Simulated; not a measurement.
# The hydrogen interstitial H_i (antibonding, by N) in GaN (P6_3mc) at charge +1, part 2 of 2

Wanted: the geometry of H_i (antibonding, by N) at charge +1 in GaN (P6_3mc), and the states that it brings. We take a cell of 72 host atoms with 1 H put in.

Plane-wave PAW DFT, PBE; relaxation and single points of a defect supercell at fixed charge in a uniform background.

So far: The starting structure; Geometry, PBE.

### Step 3. Single point on the relaxed structure

Level of this step: plane-wave PAW DFT, PBE; single point of a charged defect supercell on the structure relaxed with PBE; PAW set soft_1.

Defect states can disperse in a cell of this size, so the energy is taken again at a 2×2×2 shifted mesh, on the relaxed structure. This run also reports how far each state near the gap is spread.

The sampling is now a 2×2×2 shifted mesh.

Contents of qp1.point/input.yaml:

```yaml
crystal:
  checkpoint: "../qp1.relax_smeared.run"
  host: checkpoint
total_charge: 1
basis:
  ecutwfc: 420
  xc_grid: 2
hamiltonian:
  xc: pbe
  pseudopotentials: { kind: paw, paw: { folder: soft_1 } }
kpoints:
  mp_grid: { grid: [2, 2, 2], shift: [0.5, 0.5, 0.5] }
scf:
  occupations: { method: fermi_dirac, width: 0.01 }
  max_iter: 80
output:
  forces: true
  eigenvalues: true
  charged_corrections:
    epsilon: [5.83, 5.83, 6.02]
    static_epsilon: [10.1, 10.1, 11.19]
    defect_position: [0.614274, 0.561881, 0.405413]
  eigenstates: { localisation: true }
  populations: true
  band_densities: [{ bands: [v1, v1] }, { bands: [c1, c1] }]
  write_density: true
  write_potential: true
  volumetric_format: npy
checkpoint:
  read: "../qp1.relax_smeared.run"
  write: "../qp1.point.run"
  compress: false
  write_wavefunctions: false
  write_every: 100000
```

Run with:

```
$ dft run input.yaml --threads 4 --pin off --max-ram 11304MiB --backend cpu --events-out ev --progress --plain --runs-dir out
```

Numbers of over 12 decimals in the logs are rounded to 6 here.

Output:

```text
[...]
Warning: at least one further symmetry operation maps every atom of the structure, as the run holds it, onto an atom to within 2.57e-5 (fractional), and is not used: no operation is sought that the atoms, as the run holds them, miss by more than 2.00e-5, [...]
crystal.checkpoint: the structure is that of <dir>, a `relax` run, at its step 8: its result, under pbe at a charge of 1 e; 73 atoms read, 0 with a starting moment; crystal.structure_sha256 for this input is
[...]
Crystal: 73 atoms, lattice volume = 846.773 Å³
Basis set: ecut = 420 eV, 16529 PW (Γ), exchange–correlation on 144×144×144 points (8 copies of the dense FFT grid, shifted against one another)
Bands: 397, of which v1, the nominal top of the filled ones, is band 324 counted from 1 (323 counted from 0)
Symmetry: 1 space group operations
[...]
k-points: 4 of 8 (time reversal used)
[...]
Stability of the state it starts from, as read at its close in the unpolarized treatment: not read negative (Ritz values of 1 − χ₀K, real part plus size of imaginary part, from 1.1 to 1.6, by its mixing steps under no symmetry)
[...]
iter 1 solved again at ethr=4.30e-5 eV; its pass at ethr=3.10e-3 eV (dr2=2.79e-1 eV) is discarded
[...]
SCF iter   9: F=-150070.427298 eV  HF=-150070.427298 eV  |F-HF|=2.87e-8  |Δ(HF+E_count)|=   1.04e-7  Δρ=2.16e-6  dr2=4.07e-8  ethr=1.54e-11  ⟨swp⟩=7.0  Hψ=9214  notcnv=0
SCF 1 converged in 9 iterations: F = -150070.427298 eV  dr2 = 4.07e-8
[...]
SCF converged after 9 iterations
Free energy (F): -150070.427298 eV
[...]
Internal energy: -150070.427298 eV  (E = F + TS)
E sigma→0 (E₀):  -150070.427298 eV
Fermi energy:    10.492408 eV
[...]
--- Forces (eV/Å), atoms counted from 1 ---
  atom   1  Ga     0.00535348     0.00649296    -0.00997843
  atom   2  Ga     0.01635407    -0.01248857    -0.02303029
  [... 30 atoms left out ...]
  atom  33  Ga     0.00066567    -0.02896693    -0.01061995
  atom  34  Ga     0.00717932    -0.04231507    -0.03123861
  atom  35  N     -0.00420519    -0.44057898     0.28774098
  atom  36  N     -0.02530211     0.02093395     0.02526699
  [... 6 atoms left out ...]
  atom  43  N      0.06701948     0.03195402    -0.02235427
  [... 14 atoms left out ...]
  atom  58  Ga    -0.00621899    -0.04097300    -0.02979094
  [... 1 atom left out ...]
  atom  60  N      0.02223261     0.01875694     0.02524330
  [... 5 atoms left out ...]
  atom  66  Ga    -0.00017230    -0.01141682    -0.03177037
  atom  67  N     -0.06223161     0.03425033    -0.01994049
  [... 5 atoms left out ...]
  atom  73  H      0.00040615     0.31773123    -0.06896661
  max |Σ_I F_I| component: 1.28e-4 eV/Å
[...]
F Makov-Payne    = n/a  (the rows are of the electrons' constant alone; dft place-levels tells what screens the charge)
[...]
--- Band table (eV) ---
[...]
[... further k-points left out ...]
--- Löwdin populations: 73 sites ---
  site symbol       q [e]
     0     Ga     12.1952
     1     Ga     12.1956
  [... 30 atoms left out ...]
    32     Ga     12.1956
    33     Ga     12.1970
    34      N      5.7497
    35      N      5.7577
  [... 6 atoms left out ...]
    42      N      5.7600
  [... 14 atoms left out ...]
    57     Ga     12.1973
  [... 1 atom left out ...]
    59      N      5.7576
  [... 5 atoms left out ...]
    65     Ga     12.2096
    66      N      5.7599
  [... 5 atoms left out ...]
    72      H      0.6992
  spilling = 0.001504 (of n_electrons = 648.000000)
--- Band densities, each state counted as filled ---
  window                                       electrons  max residual (eV)  cut levels
  bands: [v1, v1]                               2.000000             1.7e-9           0
  bands: [c1, c1]                               2.000000             1.1e-4           0
```

It took 1.9 min on 4 threads of Arm Neoverse V2, shared host; peak memory 5.8 GiB; 7.7 min of CPU time.

In the SCF lines HF is the Harris–Foulkes energy and dr2 the Hartree energy of the density residual, in eV; the loop may stop once dr2 is under the threshold and the program's other checks hold. Hψ counts applications of the Hamiltonian.

Under PBE at a 2×2×2 shifted mesh the largest force component on this structure is 0.44 eV/Å, so it isn't at rest in these settings.

From eigenstates.tsv, first k-point; energies on the run's zero. The participation number counts the atoms that a state is spread over, of 73; bands count from 0.

```
spin  band  energy (eV)  occupation  participation  largest share on  share
both   318        8.641        2.00           38.9               N71   0.05
both   319        8.681        2.00           41.5               N31   0.05
both   320        8.696        2.00           46.7               N47   0.04
both   321        8.734        2.00           43.5               N12   0.04
both   322        8.923        2.00           45.3               N72   0.03
both   323        8.985        2.00           43.9               N23   0.04
both   324       12.416        0.00           61.3              Ga26   0.05
both   325       13.016        0.00           23.8              Ga26   0.16
both   326       13.232        0.00           60.9               N43   0.03
both   327       13.342        0.00           52.9              Ga26   0.06
both   328       13.535        0.00           63.2              Ga34   0.03
```

Under PBE at the first k-point of a 2×2×2 shifted mesh, the highest filled state is spread over 44 of 73 atoms, and the lowest empty one, 3.43 eV above it, is spread over 61 of 73 atoms.

Löwdin populations of the atoms near the centre, and their excess over far atoms of the same element, which can also hold differences between inequivalent host sites (the log counts sites from 0):

```
atom  distance from the centre (Å)  electrons  excess
 H73                          0.22      0.699       -
 N35                          0.82      5.750  -0.006
Ga58                          2.03     12.197  -0.002
Ga34                          2.04     12.197  -0.002
Ga33                          2.07     12.196  -0.003
 N67                          2.44      5.760   0.004
 N43                          2.44      5.760   0.004
 N60                          2.81      5.758   0.002
```

Smooth density of the highest filled band in the ac plane at fractional y = 0.562, through the centre, with atoms of Ga and N and H within 0.45 Å of it.

Ten steps, logarithmic in the rise over the least value, from '_' (0.00 × 1e-2 Å⁻³) to '@' (3.31 × 1e-2 Å⁻³), each cell a mean:
```
==--++**==--++++++==--++**==--==++++==--++**==--++++++
++--..__..--++****++--......--==++++==--......--++****
--::______::--====--::______::--====--::____..::--====
..__________..::....__________........__________..::::
__..____....________..____....______________....______
--==----====::....--==----====::__..::==----====::....
++##%%##%%**==..::++##%%##%%**==..::==##%%##%%**==..::
++%%@@@@@@##==..::++##@@@@@@##==..::++##@@%%@@##==..::
==****++**++--....--++++++**++--__..--++++==**++--....
..::....::::..____..::....::::..____..::..__......____
____..::..__________..::::..____________..::..________
..::++**==..::::::..::++++::..________..--**==::::::::
--..==++--::--==--::..----....::::::::..::==--::--==--
--..______::--====--..____..::--------..______::--====
::..______..::::::..________..::::::::..______..::::::
______________________________________________________
....____......____....____....________..____....______
--==----====::....--==----====::....--------====::..::
++##%%##%%##==::::++######%%**==..::++##%%##%%**==::::
++%%@@@@@@##==::::++%%@@@@@@##==..::++%%@@@@@@##==..::
--++**++**++--....==++**++**++--....--++**++**++--....
..::..__......____..::::..::::..____..::....::::..____
....::::::..........................__................
----##%%**------------**%%++--::----::--**%%++--------
```
Columns run along a (9.7 Å), rows up along c (10.5 Å). Atoms in or near the plane, at fractional coordinates: Ga at (0.11, 0.50), N at (0.11, 0.19), Ga at (0.11, 0.00), N at (0.11, 0.69), Ga at (0.43, 0.51), N at (0.44, 0.19), Ga at (0.44, 0.00), N at (0.44, 0.69), Ga at (0.79, 0.51), N at (0.78, 0.19), Ga at (0.78, 0.00), N at (0.78, 0.69), H at (0.63, 0.40).

Smooth density of the lowest empty band in the ac plane at fractional y = 0.562, through the centre, with atoms of Ga and N and H within 0.45 Å of it.

Ten even steps from '_' (-0.79 × 1e-2 Å⁻³) to '@' (3.21 × 1e-2 Å⁻³), each cell a mean:
```
::::::..::::::::::::::::..::::::::::::::::..::::::::::
::::::::::::::::::::::::::::::::::::::::::::::::::::::
::::::::::::::::::::::::::::::::::::::::::::::::::::::
::::::::::::::::::::::::::::::::::::::::::::::::::::::
::::::::::::::::::::::::::::::::::::::::::::::::::::::
::::::::::::::::::::::::::::::::::::::::::::::::::::::
::::++**==::::::::::::++**==::::::::::::++**==::::::::
::--**%%**::::::::::--##@@**::::::::::--##@@**::::::::
::::--==--::::::::::::==++--::::::::::::==++--::::::::
::::::::::::::::::::::::::::::::::::::::::::::::::::::
::::::::::::::::::::::::::::::::::::::::::::::::::::::
::::..__::::::::::::::____::::::::::::::::__..::::::::
::::::..::::::::::::::::::::::::::::::::::..::::::::::
::::::::::::::::::::::::::::::::----::::::::::::::::::
::::::::::::::::::::::::::::::::==--::::::::::::::::::
::::::::::::::::::::::::::::::::----::::::::::::::::::
::::::::::::::::::::::::::::::::----::::::::::::::::::
::::::::::::::::::::::::::::::::--::::::::::::::::::::
::--++##++::::::::::::++%%++::::::::::--**##==::::::::
::--**%%**::::::::::--**%%**::::::::::--##%%++::::::::
::::--==--::::::::::::--==--::::::::::::--==--::::::::
::::::::::::::::::::::::::::::::::::::::::::::::::::::
::::::::::::::::::::::::::::::::::::::::::::::::::::::
::::..__::::::::::::::..__::::::::::::::..__::::::::::
```
Columns run along a (9.7 Å), rows up along c (10.5 Å). Atoms in or near the plane, at fractional coordinates: Ga at (0.11, 0.50), N at (0.11, 0.19), Ga at (0.11, 0.00), N at (0.11, 0.69), Ga at (0.43, 0.51), N at (0.44, 0.19), Ga at (0.44, 0.00), N at (0.44, 0.69), Ga at (0.79, 0.51), N at (0.78, 0.19), Ga at (0.78, 0.00), N at (0.78, 0.69), H at (0.63, 0.40).

Valence density in the ac plane at fractional y = 0.562, through the centre, with atoms of Ga and N and H within 0.45 Å of it. It is the smooth field of the valence electrons, not physical close to the nuclei.

Values in e/Å³, 13 rows by 16 columns, each cell a mean:
```
 0  5  5  0  0  0  3  8  1  0  0  1  8  2  0  0
 0  0  0  0  0  0  0  0  0  0  0  0  0  0  0  0
 0  0  0  0  0  0  0  0  0  0  0  0  0  0  0  0
 1  2  2  1  0  0  2  2  1  0  0  1  3  2  0  0
 0  2  2  0  0  0  1  2  1  0  0  1  2  1  0  0
 0  2  2  0  0  0  2  3  0  0  0  0  3  2  0  0
 1 13 12  1  0  0 10 15  1  0  0  1 16  9  0  0
 0  1  1  0  0  0  0  0  0  1  1  0  0  0  0  0
 0  0  0  0  0  0  0  0  0  0  0  0  0  0  0  0
 0  1  1  0  0  0  1  1  0  0  0  0  1  1  0  0
 1  3  3  1  0  0  2  3  1  0  0  1  3  2  0  0
 0  1  1  0  0  0  1  1  0  0  0  0  1  1  0  0
 0 10 10  0  0  0  5 14  1  0  0  1 14  4  0  0
```
Columns run along a (9.7 Å), rows up along c (10.5 Å). Atoms in or near the plane, at fractional coordinates: Ga at (0.11, 0.50), N at (0.11, 0.19), Ga at (0.11, 0.00), N at (0.11, 0.69), Ga at (0.43, 0.51), N at (0.44, 0.19), Ga at (0.44, 0.00), N at (0.44, 0.69), Ga at (0.79, 0.51), N at (0.78, 0.19), Ga at (0.78, 0.00), N at (0.78, 0.69), H at (0.63, 0.40).

### Step 4. Results

```yaml
charge: +1
total_moment: none, the run has no spin polarisation
energy_gained_in_the_first_finished_relaxation_of_this_state_as_set_up: 2.80 eV, from the start as set up
largest_displacement_from_the_places_given_at_the_start: 0.23 Å
neighbours_of_h73: N 1.03, Ga 2.09, Ga 2.09, Ga 2.11, N 2.31, N 2.31 Å
highest_filled_state_at_the_first_k_point: spread over 44 of 73 atoms
lowest_empty_state_at_the_first_k_point: 3.43 eV above it, spread over 61 of 73 atoms
```

At charge +1 the cell relaxes by 2.80 eV from its start (a figure that depends in part on that start) in its first finished relaxation; after the last one (PBE) atoms stand up to 0.23 Å from the places given at the start; at the first k-point the highest filled state is spread over 44 of 73 atoms and the lowest empty one lies 3.43 eV above it. The energy fell by 2.804 eV from the randomly displaced start; against the sites as typed, N35 ends farthest off, by 0.23 Å, once the mean shift is taken out. Limits: PBE makes the gap too small and tends to spread out bound carriers; force components of up to 0.44 eV/Å remain in a run at the final settings.

[Logs are printed without paths, hosts, clocks, repeated set-up lines and the standing remarks that a program may print on its own settings, such as how far it seeks lower states.]

[Hosts, paths, dates, database ids (printed as entryN), source tags and the programs' standing remarks are cut or masked in the printed files.]

[A defect's name tells the site on which it was built; relaxed atoms can leave that site.]

[For some hosts the program warned that the k-mesh of the response run may be too coarse for force constants and the static dielectric constant; such warnings are not shown here.]
